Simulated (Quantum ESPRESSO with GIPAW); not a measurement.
# Off-centring in SrTiO3 seen by 87Sr

In the cubic cell the series varies the shift of Ti along [001] from the centre of its octahedron, all other atoms held. GIPAW with PBEsol and plane-wave PAW files from pslibrary 1.0.0 recipes (Sr spn, Ti spn, O n), cutoffs 60 and 576 Ry, a 6×6×6 mesh in every shielding run (Quantum ESPRESSO with GIPAW, a patched development version), without spin-orbit coupling. The atoms are held where the series puts them. The cells were built for this series from an entry of the Crystallography Open Database, taken as a prototype, and need not be stable phases.

One member of the series, SrTiO3 (P4mm) at 0.12 Å, as used in the shielding run:

```xyz
5
Lattice="3.9050 0.0000 0.0000 0.0000 3.9050 0.0000 0.0000 0.0000 3.9050" Properties=species:S:1:pos:R:3 pbc="T T T"
Sr    1.9525    1.9525    1.9525
Ti    0.0000    0.0000    0.1200
O     0.0000    0.0000    1.9525
O     0.0000    1.9525    0.0000
O     1.9525    0.0000    0.0000
```

| shift d (Å) | d² (Å²) | mean bond at Sr (Å) | σ_iso of Sr (ppm) |
| --- | --- | --- | --- |
| 0 | 0.0000 | 2.7613 | 2912.72 |
| 0.03 | 0.0009 | 2.7613 | ? |
| 0.06 | 0.0036 | 2.7613 | 2912.06 |
| 0.09 | 0.0081 | 2.7613 | 2911.28 |
| 0.12 | 0.0144 | 2.7613 | 2910.23 |
| 0.15 | 0.0225 | 2.7613 | 2908.92 |
| 0.18 | 0.0324 | 2.7613 | 2907.33 |
| 0.21 | 0.0441 | 2.7613 | 2905.42 |
| 0.24 | 0.0576 | 2.7613 | 2903.19 |

**Task.** Fit σ_iso of Sr against x, the square of the shift in Å²; judge whether a straight line is enough, and predict the withheld row (x = 0.0009 Å²).

1. The 8 known rows give Σx = 0.1827, Σy = 23271.15, Σx² = 0.00710451 and Σxy = 530.973054.

2. Slope b = (nΣxy − ΣxΣy)/(nΣx² − (Σx)²) = -164.33 and intercept a = (Σy − bΣx)/n = 2912.65 ppm.

3. Residuals y − a − bx, in the order of the table: +0.07, +0.00, -0.04, -0.05, -0.03, +0.01, +0.02, +0.01 ppm; r.m.s. 0.036 ppm, R² = 1.000. Their r.m.s. is under 0.5 % of the range, so a line is enough, whatever slight bend remains.

4. At x = 0.0009 Å², inside the fitted range, the line gives 2912.50 ppm.

5. The run gives 2912.55 ppm. The line misses by -0.05 ppm; that is within twice the r.m.s. of the fit.

On the line the σ_iso of Sr falls by 1.6 ppm for 0.01 Å² of d². The cubic cell has a mirror across the shift, so a quantity of the moved atom, or a mean over an element, is even in d: hence the fit against d². The macroscopic shape term is left out. It is common to all sites of a cell; for a sphere, judged roughly from the xx and yy parts of the valence susceptibility, it lies between 3.5 and 4.7 ppm in these runs.

Wall times in the study that this comes from, which may hold more runs than are used here (PBEsol, SrTiO3, 5 atoms, k-mesh 6×6×6, cutoff 60 Ry), on shared hosts:

| program | run | hardware | runs | wall time |
| --- | --- | --- | --- | --- |
| Quantum ESPRESSO's pw.x | SCF | 4 MPI ranks of Arm Neoverse V1 | 14 | 29 to 87 s each |
| Quantum ESPRESSO's gipaw.x | NMR shieldings | 4 MPI ranks of Arm Neoverse V1 | 7 | 4 to 8.6 min each |
| Quantum ESPRESSO's pw.x | SCF | 4 MPI ranks of Arm Neoverse V2 | 4 | 32 to 63 s each |
| Quantum ESPRESSO's gipaw.x | NMR shieldings | 4 MPI ranks of Arm Neoverse V2 | 2 | 6.5 to 6.7 min each |

Each time is that of one step. Some steps read the files of earlier runs, which need not all be listed here.

[Logs are printed without paths, hosts, clocks, repeated set-up lines and the standing remarks that a program may print on its own settings, such as how far it seeks lower states.]

[Hosts, paths, dates, database ids (printed as entryN), source tags and the programs' standing remarks are cut or masked in the printed files.]

[This study's Quantum ESPRESSO runs used a patched development version (8.0dev).]
